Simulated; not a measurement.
## Optical response of AgBr

Wanted: where AgBr starts to absorb, how strongly, and its refractive index. The cell comes from an older database entry, whose edges can differ from later determinations, mostly by under a per cent.

Program: an electronic-structure code. Level of theory: DFT, PBE, plane-wave PAW, default files, scalar-relativistic, independent-particle optical response without local fields. Results are calculated unless marked as measured.

The database entry behind the starting cell differs from later determinations by our own check (about 0.6 % short of the room-temperature cell), so it need not match the best structure at ambient conditions.

## (1) Starting point

Symmetry: Fm-3m, No. 225, cubic system. Conventional cell: a = 5.740 Å, b = 5.740 Å, c = 5.740 Å, α = 90.00°, β = 90.00°, γ = 90.00°. Ag has 6 Br at 2.87 Å nearest. Nearest to Br lie 6 Ag at 2.87 Å. Farther neighbours and most contacts between anions are not listed.

## (2) Ground state and bands

The self-consistent density comes first; it also tells whether there is a gap, which decides the occupations and the need for a Drude term.

This step: DFT, PBE, plane-wave PAW, default files, scalar-relativistic, ground state.

input.yaml reads:

```yaml
crystal:
  lattice:
    - [0.0, 2.87015, 2.87015]
    - [2.87015, 0.0, 2.87015]
    - [2.87015, 2.87015, 0.0]
  atoms:
    - { symbol: Ag, position: [0.0, 0.0, 0.0] }
    - { symbol: Br, position: [0.5, 0.5, 0.5] }
kpoints:
  mp_grid: { grid: [7, 7, 7] }
  band_path:
    path:
      - [[0.0, 0.0, 0.0], [0.5, 0.0, 0.5], [0.5, 0.25, 0.75], [0.375, 0.375, 0.75], [0.0, 0.0, 0.0], [0.5, 0.5, 0.5], [0.625, 0.25, 0.625], [0.5, 0.25, 0.75], [0.5, 0.5, 0.5], [0.375, 0.375, 0.75]]
      - [[0.625, 0.25, 0.625], [0.5, 0.0, 0.5]]
    npoints: 6
scf:
  occupations: { method: fermi_dirac, width: 0.05 }
  n_extra_bands: 6
hamiltonian:
  xc: pbe
  pseudopotentials: { kind: paw }
output:
  forces: true
  stress: true
  populations: true
  write_bands: true
  write_density: true
  write_potential: true
  elf: true
  volumetric_format: npy
```

The run is started by

```bash
$ dft run input.yaml --threads 4 --pin off --max-ram 8192MiB --backend cpu --events-out ev --progress --plain --runs-dir out
```

Numbers of over 12 decimals in the logs are rounded to 6 here.

The log of the run:

```text
scf.n_extra_bands = 6 over 13 filled bands (N_el = 26.0): the run solves 19 bands
Engine: dft, x86_64-unknown-linux-gnu
Pseudopotentials: kind: paw
Pseudopotential: Ag, paw, valence charge 19, recommended cutoff 420 eV (normal), Ag.paw
Pseudopotential: Br, paw, valence charge 7, recommended cutoff 420 eV (normal), Br.paw
Functional definition: PBE
  parameter kappa = 0.804
  parameter beta = 0.066725
  exchange = pbe_x(kappa = kappa, mu = beta*pi^2/3)
  correlation = pbe_c(beta = beta)
Crystal: 2 atoms, lattice volume = 47.287 Å³
Basis set: ecut = 420 eV, 941 PW (Γ), exchange–correlation on 60×60×60 points (8 copies of the dense FFT grid, shifted against one another)
Bands: 19, of which v1, the nominal top of the filled ones, is band 13 counted from 1 (12 counted from 0)
Symmetry: 48 space group operations
Space group: Fm-3m (ITA 225), of the structure as read, at distance tolerance 3.6e-5 Å
k-points: 20 of 343
Non-local potential: Ag, projectors of the file, l = 0: 3, l = 1: 2, l = 2: 2, l = 3: 1
Non-local potential: Br, projectors of the file, l = 0: 2, l = 1: 2, l = 2: 2
PAW form: soft (Blöchl's): semilocal exchange-correlation on the pseudo side does not see the compensation charge
PAW one-centre angular grid: Ag, 590 points (default); XC on 64 Gauss nodes
PAW one-centre angular grid: Br, 110 points (default); XC on 64 Gauss nodes
Initial density: superposition of atomic densities (neutral atoms: chi_scale 0, normalization atom), corrected by the library's trained network
Initial wavefunctions: pseudopotential atomic-orbital guess
Functional: x = pbe(κ = 0.804, μ = 0.219515), c = pbe(β = 0.066725)
SCF iter   1: F=—  HF=-10374.346955 eV  |F-HF|=—  |Δ(HF+E_count)|=         —  Δρ=3.75e-4  dr2=4.12e-5  ethr=1.77e-3  ⟨swp⟩=5.1  Hψ=1823  notcnv=0  defer=2
preconditioner: auto → none  [insulator: Δε(μ)=0.743 eV  Ē_g=12.472 eV  σ=0.050 eV  W_gap=1.00  n_scr=14 (ndim 8)  ℏωp=22.9 eV  f_vac=0.022  D(μ)=0.00/eV (n_scr^D=0)  ε∞_Penn≈4.4]
SCF iter   2: F=—  HF=-10374.348591 eV  |F-HF|=—  |Δ(HF+E_count)|=   1.64e-3  Δρ=2.32e-4  dr2=1.21e-5  ethr=1.58e-7  ⟨swp⟩=4.3  Hψ=1127  notcnv=0  defer=8
SCF iter   3: F=—  HF=-10374.348615 eV  |F-HF|=—  |Δ(HF+E_count)|=   2.40e-5  Δρ=1.23e-4  dr2=5.19e-6  ethr=4.66e-8  ⟨swp⟩=2.0  Hψ=607  notcnv=0  defer=8
SCF iter   4: F=—  HF=-10374.348618 eV  |F-HF|=—  |Δ(HF+E_count)|=   2.47e-6  Δρ=3.70e-5  dr2=1.90e-7  ethr=1.99e-8  ⟨swp⟩=2.0  Hψ=505  notcnv=0  defer=8
iter 5 did not close the SCF: its close was put off for the readings that it lacked (scf_convergence_deferred on its scf_iter line)
SCF iter   5: F=-10374.348619 eV  HF=-10374.348619 eV  |F-HF|=8.77e-10  |Δ(HF+E_count)|=   1.40e-6  Δρ=6.90e-6  dr2=1.91e-8  ethr=7.30e-10  ⟨swp⟩=2.0  Hψ=532  notcnv=0  defer=8
SCF iter   6: F=-10374.348619 eV  HF=-10374.348619 eV  |F-HF|=1.50e-9  |Δ(HF+E_count)|=   7.01e-9  Δρ=1.53e-6  dr2=7.24e-10  ethr=7.35e-11  ⟨swp⟩=9.6  Hψ=2346  notcnv=0
SCF 1 converged in 6 iterations: F = -10374.348619 eV  dr2 = 7.24e-10
  greatest PAW one-centre occupation: 1.000 electrons in one spin orbital (limit 2), on the Ag atom at site 0 (counted from 0), in its partial waves of l = 0
NSCF: frozen V_eff on 62 k-points
SCF converged after 6 iterations
Free energy (F): -10374.348619 eV
Harris-Foulkes:  -10374.348619 eV  (|F-HF|=1.50e-9)
Internal energy: -10374.348601 eV  (E = F + TS)
E sigma→0 (E₀):  -10374.348610 eV
Entropy (-TS):   -0.000018 eV (-0.009 meV/atom)
Fermi energy:    8.597560 eV
--- Per-component energies (eV) ---
  E_band       = -361.612524
  E_kinetic    = 661.712705
  E_local      = -3325.093441  (includes V_loc(G=0)·N_el)
  E_nonlocal   = 153.892856
  E_hartree    = 1456.081118
  E_xc         = -447.556427
  E_vxc        = -336.078592  (∫ρ·V_xc dr)
  E_paw        = -6152.067218  (= ΣΔE_a)
  E_vpaw       = -428.210358  (= ΣTr[D̂ρ^β])
  E_aug_tail   = 0.000319  (compensation charges beyond the density's cutoff)
  E_ewald      = -2721.318514
  E_smearing   = -0.000018  (= −TS)
  E_closure    = 0.000000  (closes the sum)
  Σ components = -10374.348619   (vs F -10374.348619, Δ=0.00e0)
--- Forces (eV/Å), atoms counted from 1 ---
  atom   1  Ag    -0.00000000     0.00000000    -0.00000000
  atom   2  Br     0.00000000    -0.00000000     0.00000000
  max |Σ_I F_I| component: 6.94e-30 eV/Å
--- Stress (GPa, compression-positive) ---
        2.327725      -0.000000      -0.000000
        0.000000       2.327725       0.000000
        0.000000      -0.000000       2.327725
  P = ⅓ Tr σ = 2.3277 GPa (23.277 kbar)
--- Band table (eV; the first three rows and the last of 20) ---
  k-point 0: bands = [... 9 lower, 5.4100, 6.2732, 6.2732, 6.2732, 8.8803, 18.1311, 18.1311, 18.1311, ... 2 higher]
  k-point 1: bands = [... 9 lower, 5.4654, 5.8989, 6.8418, 6.8418, 9.9241, 16.5539, 17.6007, 17.6007, ... 2 higher]
  k-point 2: bands = [... 9 lower, 5.5937, 5.9227, 7.6200, 7.6200, 11.3996, 15.0947, 16.0860, 16.0860, ... 2 higher]
  k-point 19: bands = [... 9 lower, 5.7749, 5.9968, 6.1176, 6.9163, 11.9007, 14.9099, 16.0706, 16.3319, ... 2 higher]
--- Löwdin populations: 2 sites ---
  site symbol       q [e]
     0     Ag     18.4935
     1     Br      7.4170
  spilling = 0.003442 (of n_electrons = 26.000000)
```

The job ended after 1.9 s (4 threads of Intel Xeon Platinum 8375C at 2.90GHz (Ice Lake), shared host; peak memory 0.39 GiB).

This step gave:

* free energy: -10374.3486 eV
* Fermi energy: 8.598 eV
* gap by band count: 0.7453 eV
* electrons: 26
* symmetry operations: 48
* pressure: 2.328 GPa
* volume: 47.29 Å³
* gap on the path: 0.6722 eV
* least direct gap on the path: 2.607 eV

There is a gap, 0.67 eV on the path, so no carriers' term is needed. The cell is left with a pressure of 2.3 GPa, as it stands unrelaxed at this level.

The electronic bands at the labelled points (eV, zero at the Fermi level; v1 is the highest filled band, c1 the lowest empty one):

```
    point     v4     v3     v2     v1    c1    c2    c3     c4
        Γ  -3.19  -2.32  -2.32  -2.32  0.28  9.53  9.53   9.53
  halfway  -3.11  -2.25  -2.25  -2.03  2.89  6.30  7.43   9.10
        X  -3.03  -2.78  -2.78  -2.67  1.21  6.67  8.68  10.66
  halfway  -2.78  -2.77  -2.72  -2.17  2.06  6.76  8.18   8.72
        W  -2.76  -2.68  -2.68  -1.92  3.40  6.76  7.29   7.29
  halfway  -2.81  -2.63  -2.50  -1.78  2.98  6.55  7.67   7.84
        K  -2.83  -2.61  -2.41  -1.60  2.58  6.44  7.85   8.79
  halfway  -2.95  -2.45  -2.18  -0.60  3.40  6.09  7.08   7.42
        Γ  -3.19  -2.32  -2.32  -2.32  0.28  9.53  9.53   9.53
  halfway  -3.04  -2.70  -1.16  -1.16  2.49  6.77  7.85   7.85
        L  -2.88  -2.54  -0.39  -0.39  3.35  6.21  6.38   6.38
  halfway  -2.87  -2.58  -1.41  -0.80  3.96  4.94  7.22   7.55
        U  -2.83  -2.61  -2.41  -1.60  2.58  6.44  7.85   8.79
  halfway  -2.81  -2.63  -2.50  -1.78  2.98  6.55  7.67   7.84
        W  -2.76  -2.68  -2.68  -1.92  3.40  6.76  7.29   7.29
  halfway  -2.87  -2.59  -1.59  -1.00  4.11  4.86  7.44   7.53
        L  -2.88  -2.54  -0.39  -0.39  3.35  6.21  6.38   6.38
  halfway  -2.87  -2.58  -1.41  -0.80  3.96  4.94  7.22   7.55
        K  -2.83  -2.61  -2.41  -1.60  2.58  6.44  7.85   8.79
jump to U  -2.83  -2.61  -2.41  -1.60  2.58  6.44  7.85   8.79
  halfway  -2.79  -2.73  -2.52  -2.38  1.63  6.67  8.42  10.02
        X  -3.03  -2.78  -2.78  -2.67  1.21  6.67  8.68  10.66
```

ELF in the ac plane of the conventional cell at fractional y = 0.000, with atoms of Ag and Br within 0.2 Å of it. It is the smooth field of the valence electrons, not physical close to the nuclei.

Ten even steps from '_' (0.03) to '@' (0.84), each cell a mean:
```
%%**==..--@@%%::__++@@**..::++%%
**==::..--%%@@%%%%@@@@++....==++
::::..__..++%%@@@@%%##--____..::
......____..----==--::______....
##**==..____........______--++**
@@@@%%==....::====--..__::##@@@@
==##@@**..::==**##**--..--%%@@++
__==@@##..::**%%@@##==..==@@%%__
__++@@**..::++%%%%**==..--@@%%::
%%@@@@++....==++**==::..--%%@@%%
@@%%##--____..::::::..__..++%%@@
==--::______..........____..----
....______--++**##**==..____....
==--..__::##@@@@@@@@%%==....::==
##**--..--%%@@++==##@@**..::==**
@@##==..==@@%%____==@@##..::**%%
```

Valence density in the ac plane of the conventional cell at fractional y = 0.000, with atoms of Ag and Br within 0.2 Å of it. It is the smooth field of the valence electrons, not physical close to the nuclei.

Ten steps, logarithmic in the rise over the least value, from '_' (0 e/Å³) to '@' (18 e/Å³), each cell a mean:
```
@@%%==....::==--::----::..--**@@
##++--....::--====--::..__..==**
--::..____..::::--::..______..--
....________........__________..
::....______....::..________..::
----::..__..--==++==..____..::--
--==--....::++%%%%##==....::----
..----::..--##@@@@%%++::..--==::
::----::..--**@@@@%%==....::==--
==--::..__..==**##++--....::--==
--::..______..----::..____..::::
....__________......________....
::..________..::::....______....
++==..____..::------::..__..--==
%%##==....::------==--....::++%%
@@%%++::..--==::..----::..--##@@
```

(Continued in part 2 of 2.)

[Logs are printed without paths, hosts, clocks, repeated set-up lines and the standing remarks that a program may print on its own settings, such as how far it seeks lower states.]

[Hosts, paths, dates, database ids (printed as entryN), source tags and the programs' standing remarks are cut or masked in the printed files.]
